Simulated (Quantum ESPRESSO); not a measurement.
# CoTe2 (Mattagamite): which magnetic order is lowest

Does CoTe2 (Mattagamite) prefer parallel or opposed moments, or none?

Method: PBE with U = 3.5 eV on Co d (ortho-atomic projectors); plane waves with GBRV 1.5 PBE potentials, no spin-orbit coupling, in Quantum ESPRESSO 7.5.

The database entry behind the starting cell is an old determination (1938), so it need not match the best structure at ambient conditions.

**1. Set-up**

Symmetry: Pnnm, No. 58, orthorhombic system. The conventional cell has a = 5.301 Å, b = 6.298 Å, c = 3.882 Å, α = 90.00°, β = 90.00°, γ = 90.00°. Nearest to Co lie 6 Te at 2.55 to 2.60 Å. Te has 3 Co at 2.55 to 2.60 Å and 1 Te at 2.92 Å nearest. Farther neighbours and most contacts between anions are not listed.

The cell comes from the Crystallography Open Database.

**2. Start 1: ferro ++**

The signs are those of the starting moments on the seeded atoms, the atoms that are given a moment.

File pw.in:

```
&CONTROL
  calculation = 'scf'
  prefix = 'pwscf'
  outdir = './tmp'
  pseudo_dir = './pseudo'
  disk_io = 'nowf'
/
&SYSTEM
  ibrav = 0
  celldm(1) = 8
  nat = 6
  ntyp = 2
  ecutwfc = 40
  ecutrho = 280
  nbnd = 42
  occupations = 'smearing'
  smearing = 'fd'
  degauss = 0.00367493
  nspin = 2
  starting_magnetization(1) = 0.1765
  starting_magnetization(2) = 0
/
&ELECTRONS
  conv_thr = 1.2d-08
  electron_maxstep = 150
  mixing_beta = 0.3
/
ATOMIC_SPECIES
Co     58.9332 co_pbe_v1.2.uspp.F.UPF
Te    127.6000 te_pbe_v1.uspp.F.UPF
CELL_PARAMETERS alat
   1.2521797733302    0.0000000000000    0.0000000000000
   0.0000000000000    1.4876868916116    0.0000000000000
   0.0000000000000    0.0000000000000    0.9169896019747
ATOMIC_POSITIONS crystal
Co      0.0000000000    0.0000000000    0.0000000000
Co      0.5000000000    0.5000000000    0.5000000000
Te      0.2200000000    0.3600000000    0.0000000000
Te      0.2800000000    0.8600000000    0.5000000000
Te      0.7800000000    0.6400000000    0.0000000000
Te      0.7200000000    0.1400000000    0.5000000000
K_POINTS automatic
6 6 6 0 0 0
HUBBARD {ortho-atomic}
U Co-3d 3.5000
```

Run with:

```sh
> OMP_NUM_THREADS=1 mpirun -n 4 pw.x -nk 4 -in pw.in > pw.out
```

The log of the run:

```text
Program PWSCF v.7.5 starts

     Message from routine setup:
     using ibrav=0 with symmetry is DISCOURAGED, use correct ibrav instead

     K-points division:     npool     =       4
     Subspace diagonalization in iterative solution of the eigenvalue problem:

     G-vector sticks info
     --------------------
     sticks:   dense  smooth     PW     G-vecs:    dense   smooth      PW
     Sum        2655    1519    453                69181    29823    4873

     Using Slab Decomposition

     bravais-lattice index     =            0
     lattice parameter (alat)  =       8.0000  a.u.
     unit-cell volume          =     874.6063 (a.u.)^3
     number of atoms/cell      =            6
     number of atomic types    =            2
     number of electrons       =        58.00
     number of Kohn-Sham states=           42
     kinetic-energy cutoff     =      40.0000  Ry
     charge density cutoff     =     280.0000  Ry
     scf convergence threshold =      1.2E-08
     mixing beta               =       0.3000
     number of iterations used =            8  plain     mixing
     Exchange-correlation= SLA  PW   PBE  PBE
                           (   1   4   3   4   0   0   0)
     Hubbard projectors: ortho-atomic
     Hubbard parameters of DFT+U (Dudarev formulation) in eV:
     U(Co-3d) =  3.5000

     Internal variables: lda_plus_u =T, lda_plus_u_kind = 0

     Internal variables: orbital_resolved =F, hub_pot_fix =F, apply_U = F

     celldm(1)=   8.000000  celldm(2)=   0.000000  celldm(3)=   0.000000
     celldm(4)=   0.000000  celldm(5)=   0.000000  celldm(6)=   0.000000

     crystal axes: (cart. coord. in units of alat)
               a(1) = (   1.252180   0.000000   0.000000 )
               a(2) = (   0.000000   1.487687   0.000000 )
               a(3) = (   0.000000   0.000000   0.916990 )

     reciprocal axes: (cart. coord. in units 2 pi/alat)
               b(1) = (  0.798607  0.000000  0.000000 )
               b(2) = (  0.000000  0.672184  0.000000 )
               b(3) = (  0.000000  0.000000  1.090525 )

     PseudoPot. # 1 for Co read from file:
     co_pbe_v1.2.uspp.F.UPF
     Pseudo is Ultrasoft + core correction, Zval = 17.0
     Generated by new atomic code, or converted to UPF format
     Using radial grid of  863 points,  6 beta functions with:
                l(1) =   0
                l(2) =   0
                l(3) =   1
                l(4) =   1
                l(5) =   2
                l(6) =   2
     Q(r) pseudized with  8 coefficients,  rinner =    1.200   1.200   1.200
                                                       1.200   1.200

     PseudoPot. # 2 for Te read from file:
     te_pbe_v1.uspp.F.UPF
     Pseudo is Ultrasoft + core correction, Zval =  6.0
     Generated by new atomic code, or converted to UPF format
     Using radial grid of  891 points,  5 beta functions with:
                l(1) =   0
                l(2) =   0
                l(3) =   1
                l(4) =   1
                l(5) =   2
     Q(r) pseudized with  6 coefficients,  rinner =    1.800   1.800   1.800
                                                       1.800   1.800

     atomic species   valence    mass     pseudopotential
     Co               17.00    58.93320     Co( 1.00)
     Te                6.00   127.60000     Te( 1.00)

     Starting magnetic structure
     atomic species   magnetization
     Co              0.176
     Te              0.000

      8 Sym. Ops., with inversion, found ( 4 have fractional translation)

   Cartesian axes

     site n.     atom                  positions (alat units)
         1        Co     tau(   1) = (   0.0000000   0.0000000   0.0000000  )
         2        Co     tau(   2) = (   0.6260899   0.7438434   0.4584948  )
         3        Te     tau(   3) = (   0.2754796   0.5355673   0.0000000  )
         4        Te     tau(   4) = (   0.3506103   1.2794107   0.4584948  )
         5        Te     tau(   5) = (   0.9767002   0.9521196   0.0000000  )
         6        Te     tau(   6) = (   0.9015694   0.2082762   0.4584948  )

     number of k points=    64  Fermi-Dirac smearing, width (Ry)=  0.0037
                       cart. coord. in units 2pi/alat
        k(    1) = (   0.0000000   0.0000000   0.0000000), wk =   0.0046296
        k(    2) = (   0.0000000   0.0000000   0.1817542), wk =   0.0092593
        k(    3) = (   0.0000000   0.0000000   0.3635083), wk =   0.0092593
        k(    4) = (   0.0000000   0.0000000  -0.5452625), wk =   0.0046296
        k(    5) = (   0.0000000   0.1120307   0.0000000), wk =   0.0092593
        [... 59 further k-points ...]

     Dense  grid:    69181 G-vectors     FFT dimensions: (  54,  64,  40)

     Smooth grid:    29823 G-vectors     FFT dimensions: (  48,  48,  30)

     Check: negative core charge=   -0.000006
     Generating pointlists ...
     new r_m :   0.2484 (alat units)  1.9875 (a.u.) for type    1
     new r_m :   0.2484 (alat units)  1.9875 (a.u.) for type    2

     Initial potential from superposition of free atoms

     starting charge      55.9991, renormalised to      58.0000

     STARTING HUBBARD OCCUPATIONS:

     =================== HUBBARD OCCUPATIONS ===================
     ------------------------ ATOM    1 ------------------------
     Tr[ns(  1)] (up, down, total) =   5.00000  2.00000  7.00000
     Atomic magnetic moment for atom   1 =   3.00000
     [... lines left out ...]
     ------------------------ ATOM    2 ------------------------
     Tr[ns(  2)] (up, down, total) =   5.00000  2.00000  7.00000
     Atomic magnetic moment for atom   2 =   3.00000
     [... lines left out ...]
     Number of occupied Hubbard levels =   14.0000

     Atomic wfc used for Hubbard projectors are orthogonalized

     Starting wfcs are   42 randomized atomic wfcs

     Self-consistent Calculation

     iteration #  1     ecut=    40.00 Ry     beta= 0.30
     Davidson diagonalization with overlap
     ethr =  1.00E-02,  avg # of iterations =  5.2

     =================== HUBBARD OCCUPATIONS ===================
     ------------------------ ATOM    1 ------------------------
     Tr[ns(  1)] (up, down, total) =   4.41383  0.60127  5.01510
     Atomic magnetic moment for atom   1 =   3.81256
     [... lines left out ...]
     ------------------------ ATOM    2 ------------------------
     Tr[ns(  2)] (up, down, total) =   4.41383  0.60127  5.01510
     Atomic magnetic moment for atom   2 =   3.81256
     [... lines left out ...]
     Number of occupied Hubbard levels =   10.0302

     total energy              =    -697.35191302 Ry
     estimated scf accuracy    <      14.81517793 Ry

     total magnetization       =     8.04 Bohr mag/cell
     absolute magnetization    =     8.08 Bohr mag/cell

     iteration #  2     ecut=    40.00 Ry     beta= 0.30
     Davidson diagonalization with overlap
     ethr =  1.00E-02,  avg # of iterations =  3.0

     total energy              =    -701.27598638 Ry
     estimated scf accuracy    <      23.50292111 Ry

     total magnetization       =     0.39 Bohr mag/cell
     absolute magnetization    =     0.42 Bohr mag/cell

     iteration #  3     ecut=    40.00 Ry     beta= 0.30
     Davidson diagonalization with overlap
     ethr =  1.00E-02,  avg # of iterations =  2.0

     total energy              =    -702.49406691 Ry
     estimated scf accuracy    <       1.89648297 Ry

     total magnetization       =     2.19 Bohr mag/cell
     absolute magnetization    =     3.15 Bohr mag/cell

     [... further iterations left out ...]

     iteration # 23     ecut=    40.00 Ry     beta= 0.30
     Davidson diagonalization with overlap
     ethr =  2.43E-08,  avg # of iterations =  1.5

     total energy              =    -702.72046783 Ry
     estimated scf accuracy    <       0.00000018 Ry

     total magnetization       =     2.00 Bohr mag/cell
     absolute magnetization    =     3.26 Bohr mag/cell

     iteration # 24     ecut=    40.00 Ry     beta= 0.30
     Davidson diagonalization with overlap
     ethr =  3.05E-10,  avg # of iterations =  2.6

     total energy              =    -702.72046797 Ry
     estimated scf accuracy    <       0.00000006 Ry

     total magnetization       =     2.00 Bohr mag/cell
     absolute magnetization    =     3.26 Bohr mag/cell

     iteration # 25     ecut=    40.00 Ry     beta= 0.30
     Davidson diagonalization with overlap
     ethr =  1.08E-10,  avg # of iterations =  2.0

     total energy              =    -702.72046802 Ry
     estimated scf accuracy    <       0.00000003 Ry

     total magnetization       =     2.00 Bohr mag/cell
     absolute magnetization    =     3.25 Bohr mag/cell

     iteration # 26     ecut=    40.00 Ry     beta= 0.30
     Davidson diagonalization with overlap
     ethr =  5.05E-11,  avg # of iterations =  2.0

     Magnetic moment per site  (integrated on atomic sphere of radius R)
     atom   1 (R=0.248)  charge= 15.7866  magn=  1.2787
     atom   2 (R=0.248)  charge= 15.7866  magn=  1.2787
     atom   3 (R=0.248)  charge=  2.7230  magn= -0.0665
     atom   4 (R=0.248)  charge=  2.7230  magn= -0.0665
     atom   5 (R=0.248)  charge=  2.7230  magn= -0.0665
     atom   6 (R=0.248)  charge=  2.7230  magn= -0.0665

     End of self-consistent calculation

     =================== HUBBARD OCCUPATIONS ===================
     ------------------------ ATOM    1 ------------------------
     Tr[ns(  1)] (up, down, total) =   4.60810  3.32739  7.93548
     Atomic magnetic moment for atom   1 =   1.28071
     [... lines left out ...]
     ------------------------ ATOM    2 ------------------------
     Tr[ns(  2)] (up, down, total) =   4.60810  3.32739  7.93548
     Atomic magnetic moment for atom   2 =   1.28071
     [... lines left out ...]
     Number of occupied Hubbard levels =   15.8710

     Number of k-points >= 100: set verbosity='high' to print the bands.

     the Fermi energy is    10.5241 ev

!    total energy              =    -702.72046804 Ry
     estimated scf accuracy    <          9.8E-09 Ry
     smearing contrib. (-TS)   =      -0.00138685 Ry
     internal energy E=F+TS    =    -702.71908119 Ry

     The total energy is F=E-TS. E is the sum of the following terms:
     one-electron contribution =    -538.16916899 Ry
     hartree contribution      =     296.76088958 Ry
     xc contribution           =    -123.63317513 Ry
     ewald contribution        =    -337.92943714 Ry
     Hubbard energy            =       0.25181050 Ry

     total magnetization       =     2.00 Bohr mag/cell
     absolute magnetization    =     3.25 Bohr mag/cell

     convergence has been achieved in  26 iterations

=------------------------------------------------------------------------------=
   JOB DONE.
=------------------------------------------------------------------------------=
```

It took 3.7 min on 4 MPI ranks of Arm Neoverse V1, shared host; peak memory 1 GiB.

Spin moment in the atom's sphere by atom:

| atom | spin moment in the atom's sphere (μB) |
| --- | --- |
| Co1 | 1.28 |
| Co2 | 1.28 |
| Te3 | -0.07 |
| Te4 | -0.07 |
| Te5 | -0.07 |
| Te6 | -0.07 |

Read from the output:

```yaml
smearing_term_ts: 0.01887 eV
magnetization: 2.001 μB
absolute_magnetization: 3.255 μB
final_state: ferromagnetic
```

(Continued in part 2 of 3.)

[Logs and program files are shortened in this print: banners, set-up blocks, solver, clock and traceback lines can be left out without a mark of their own.]

[Logs are printed without paths, hosts, clocks, repeated set-up lines and the standing remarks that a program may print on its own settings, such as how far it seeks lower states.]

[Hosts, paths, dates, database ids (printed as entryN), source tags and the programs' standing remarks are cut or masked in the printed files.]

[Where a cell is said to come from a database of computed structures, the database is the Materials Project.]
